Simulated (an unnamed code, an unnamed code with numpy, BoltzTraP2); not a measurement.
# Strain and the band edges of CuI, part 2 of 2

Aim: how do the band edges of CuI move and split under small strains? The cell was relaxed beforehand at this level; its volume lies 11.7 % under that of the starting entry.

unnamed code; DFT LDA, scalar-relativistic, plane waves, PAW.

So far. Step 5 (Strained cell: uniform, -0.5 %): The pressure is 0.43 GPa.

## (8) Strained cell: along z, +0.5 % (continued)

From the run's Fermi level; bands 1 to 36 are filled. Levels at the listed points:

```csv
k1,k2,k3,band 34 (eV),band 35 (eV),band 36 (eV),band 37 (eV),band 38 (eV),band 39 (eV)
0,0,0,-1.81,-0.7407,-0.7407,0.7406,2.265,2.512
0,-0.4629,0.5,-1.676,-1.36,-1.277,1.257,1.37,4.27
-0.4629,0,0.5,-1.676,-1.36,-1.277,1.257,1.37,4.27
0,0,0,-1.81,-0.7407,-0.7407,0.7406,2.265,2.512
```

## (9) Strained cell: along z, -0.5 %

The opposite sign, so that central differences cancel the even orders.

The cell differs from the one that the last finished run ended in (c 6.212 → 6.150 Å).

Input file input.yaml:

```yaml
crystal:
  lattice:
    - [3.9570956682, 0.0, 0.0]
    - [0.0, 3.9570956682, 0.0]
    - [0.0, 0.0, 6.1502626573]
  atoms:
    - { symbol: Cu, position: [0.5, 0.5, 0.0] }
    - { symbol: Cu, position: [0.0, 0.0, 0.0] }
    - { symbol: I, position: [0.5, 0.0, 0.2710310547] }
    - { symbol: I, position: [0.0, 0.5, 0.7289689453] }
kpoints:
  mp_grid: { grid: [6, 6, 4] }
hamiltonian:
  xc: lda
scf:
  occupations: { method: gaussian, width: 0.01 }
  n_extra_bands: 8
output:
  forces: true
  stress: true
  eigenvalues: true
  eigenstates:
    kpoints:
      - [0.0, 0.0, 0.0]
      - [0.0, -0.462885802, 0.5]
      - [-0.462885802, 0.0, 0.5]
      - [0.0, 0.0, 0.0]
  write_potential: true
  volumetric_format: npy
relax:
  adjacent_minimum: "off"
  f_tol: 0.002
  max_steps: 30
```

Started as:

```bash
$ dft run input.yaml --threads 2 --pin off --max-ram 5120MiB --backend cpu --events-out ev --progress --plain --runs-dir out
```

Numbers of over 12 decimals in the logs are rounded to 6 here.

The program printed:

```text
[...]
Crystal: 4 atoms, lattice volume = 96.305 Å³
Basis set: ecut = 420 eV, 1893 PW (Γ)
Bands: 44, of which v1, the nominal top of the filled ones, is band 36 counted from 1 (35 counted from 0)
Symmetry: 16 space group operations
[...]
k-points: 30 of 144
[...]
k-point 29: bands = [... 32 lower, 7.7681, 7.7681, 8.5901, 8.5901, 13.9736, 13.9736, 14.1714, 14.1714, ... 4 higher]
--- Relaxed structure (4 steps of the walk, 4 accepted, 0 SCFs on fresh bases) ---
  F+E_penalty+E_count = -27823.55791422 eV   max|allowed force component| = 1.733e-6 eV/Å
  atoms:
    - { symbol: Cu, position: [0.5, 0.5, 0.0] }
    - { symbol: Cu, position: [0, 0, 0.0] }
    - { symbol: I, position: [0.5, 0, 0.272183] }
    - { symbol: I, position: [0, 0.5, 0.727817] }
[key lines of the parts left out:]
SCF converged after 2 iterations
Free energy (F): -27823.557914 eV
Fermi energy:    10.610211 eV
P = ⅓ Tr σ = 0.1092 GPa (1.092 kbar)
```

Elapsed: 16 s, on 2 threads of Arm Neoverse V2, shared host; peak memory 0.42 GiB.

From the run's Fermi level; bands 1 to 36 are filled. Levels at the listed points:

```csv
k1,k2,k3,band 34 (eV),band 35 (eV),band 36 (eV),band 37 (eV),band 38 (eV),band 39 (eV)
0,0,0,-1.825,-0.7395,-0.7395,0.7394,2.222,2.495
0,-0.4629,0.5,-1.676,-1.379,-1.3,1.25,1.358,4.276
-0.4629,0,0.5,-1.676,-1.379,-1.3,1.25,1.358,4.276
0,0,0,-1.825,-0.7395,-0.7395,0.7394,2.222,2.495
```

## (10) Deformation potentials

Levels of different cells share no zero. Differences between bands need none; single edges are taken against the potential at the nuclei and a deep semicore band.

This step: DFT LDA, scalar-relativistic, plane waves, PAW (unnamed code with numpy post-processing).

Numbers from this step:

```
modulus for uniform scaling (Voigt)     : 25.7 GPa
conduction volume potential             : -2.992 eV, from the deepest semicore band
valence volume potential                : -3.149 eV, from the deepest semicore band
longitudinal constants                  : 70.9, 70.9, 24.5 GPa, along x, y and z of the run's Cartesian frame, ions relaxed
effective acoustic potentials           : 2.87, 3.21 eV, electrons and holes, as the scattering model takes them: the volume part, with a shear part where a uniaxial potential or b and d were obtained; below cubic symmetry the r.m.s. over the strain directions that were run, each counted once
bulk modulus                            : 21.5 GPa
volume deformation potential of the gap : 0.157 eV, dE_gap/dlnV
pressure coefficient of the gap         : -9.5 meV/GPa
```

Central differences at +-0.005; hydro per unit volume strain; mean over a degenerate set; potential at the nuclei: smooth potential under a Gaussian of 0.2 Å, mean over atoms; neither reference gives absolute potentials. Deformation, by row:

```csv
strain,band,point,kx (Å⁻¹),ky (Å⁻¹),kz (Å⁻¹),"dE/d(strain), from the electrostatic potential at the nuclei (eV)",the same from the deepest semicore band (eV),lowest branch less the mean (eV),highest branch less the mean (eV)
hydro,conduction,Γ,0,0,0,-2.722,-2.992,-,-
hydro,conduction,"(0,0.46,-0.5)",0,-0.735,-0.508,-0.289,-0.559,-,-
hydro,valence,Γ,0,0,0,-2.879,-3.149,0,0
xx,conduction,Γ,0,0,0,-3,-3.437,-,-
xx,conduction,"(0,0.46,-0.5)",0,-0.735,-0.508,-1.794,-2.232,-,-
xx,conduction,"(0,0.46,-0.5)",-0.735,0,-0.508,2.539,2.101,-,-
xx,valence,Γ,0,0,0,-3.101,-3.538,-1.516,1.516
zz,conduction,Γ,0,0,0,-2.202,-2.157,-,-
zz,conduction,"(0,0.46,-0.5)",0,-0.735,-0.508,-1.646,-1.602,-,-
zz,valence,Γ,0,0,0,-2.447,-2.402,0,0
```

One per cent more volume, by uniform scaling, moves the gap of 1.48 eV by +2 meV.

## (11) Results

```
modulus for uniform scaling (Voigt)     : 25.7 GPa
conduction volume potential             : -2.992 eV, from the deepest semicore band
valence volume potential                : -3.149 eV, from the deepest semicore band
longitudinal constants                  : 70.9, 70.9, 24.5 GPa, along x, y and z of the run's Cartesian frame, ions relaxed
effective acoustic potentials           : 2.87, 3.21 eV, electrons and holes, as the scattering model takes them: the volume part, with a shear part where a uniaxial potential or b and d were obtained; below cubic symmetry the r.m.s. over the strain directions that were run, each counted once
bulk modulus                            : 21.5 GPa
volume deformation potential of the gap : 0.157 eV, dE_gap/dlnV
pressure coefficient of the gap         : -9.5 meV/GPa
```

In words: The gap changes by 0.16 eV per unit of uniform volume strain, and by -10 meV per GPa of hydrostatic pressure. The gap hardly moves with uniform scaling of the cell. Pressure strains the axes unevenly, so the pressure coefficient follows from the strain along each axis and is not the volume potential over the bulk modulus. Differences between bands need no reference. Shifts of a single edge depend on the reference, and neither one used here is absolute. Spin–orbit coupling is left out, which can shift and split bands of the heavier elements. Below cubic symmetry pressure strains the axes unequally, so the pressure coefficient is built from the potentials along the axes and differs from −a/B.

[Launcher and loader lines and one remark on files are left out of these logs.]

[Logs are printed without paths, hosts, clocks, repeated set-up lines and the standing remarks that a program may print on its own settings, such as how far it seeks lower states.]

[Hosts, paths, dates, database ids (printed as entryN), source tags and the programs' standing remarks are cut or masked in the printed files.]
